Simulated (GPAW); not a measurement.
# NaF (Fm-3m): refractive index against wavelength

The refractive index of NaF (Fm-3m) below the direct gap (6.30 eV on the mesh) is read from one computed spectrum, n = √(Re ε).

The structure is cubic, space group Fm-3m (No. 225). The conventional cell has a = 4.640 Å, b = 4.640 Å, c = 4.640 Å, α = 90.00°, β = 90.00°, γ = 90.00°. Na on site a is surrounded by 6 F at 2.32 Å. Around F on site b lie 6 Na at 2.32 Å.

Method: GPAW 26.7.0, PBE, RPA, k-mesh 13×13×13, local fields up to 50 eV, Lorentzian half width 0.15 eV.

Launch of the response step: `OMP_NUM_THREADS=1 python df.py`. The run took 33 s, its band step included, on 1 thread of Arm Neoverse V1, on a shared host.

```tsv
wavelength (nm)	photon energy E (eV)	n
700	1.771	1.3329
633	1.959	1.3343
532	2.331	?
450	2.755	1.3423
405	3.061	1.3463
365	3.397	1.3515
308	4.025	1.3639
```

In the single-oscillator model n² − 1 = E₀E_d/(E₀² − E²), so 1/(n² − 1) = E₀/E_d − E²/(E₀E_d) is linear in E².

Working, on the rows shown:

| x = E² (eV²) | y = 1/(n² − 1) |
| --- | --- |
| 3.13716 | 1.28763 |
| 3.83641 | 1.28147 |
| 7.59115 | 1.24724 |
| 9.37179 | 1.23073 |
| 11.5384 | 1.20984 |
| 16.2043 | 1.16249 |

Means: x̄ = 8.6132, ȳ = 1.2366. Σ(x − x̄)(y − ȳ) = -1.15, Σ(x − x̄)² = 120.6. Slope = -1.15 / 120.6 = -0.009534; intercept = ȳ − slope · x̄ = 1.3187. Turned back into n, the line misses the rows shown by at most 0.00046.

Question: Predict the last column of the withheld row from the fit.

Answer: At x = 5.4314 the line gives y = 1.2669, that is 1.3377. The run gave 1.3376, so the interpolation is off by 5.7e-05, 0.2 % of the range in the table.

Refitted with all rows, the slope is -0.00954 and the intercept 1.3188. These give E₀ = √(intercept/−slope) = 11.76 eV and E_d = E₀/intercept = 8.9 eV; E₀ is 1.9 times the direct gap. The electronic limit at long wavelengths, without lattice vibrations, is n = √(1 + 1/intercept) = 1.326. Excitons are left out; PBE gaps are as a rule too small. The values come from a sum over the points of one k-mesh and carry its error, which grows as the direct gap shrinks. This version of GPAW has incomplete matrix elements in the optical limit, which can lower ε − 1 by up to a tenth where first-row anions or d states rule. The local-field cutoff holds few shells of reciprocal vectors for this small cell, so ε∞ can read a few per cent high.

[Logs are printed without paths, hosts, clocks, repeated set-up lines and the standing remarks that a program may print on its own settings, such as how far it seeks lower states.]
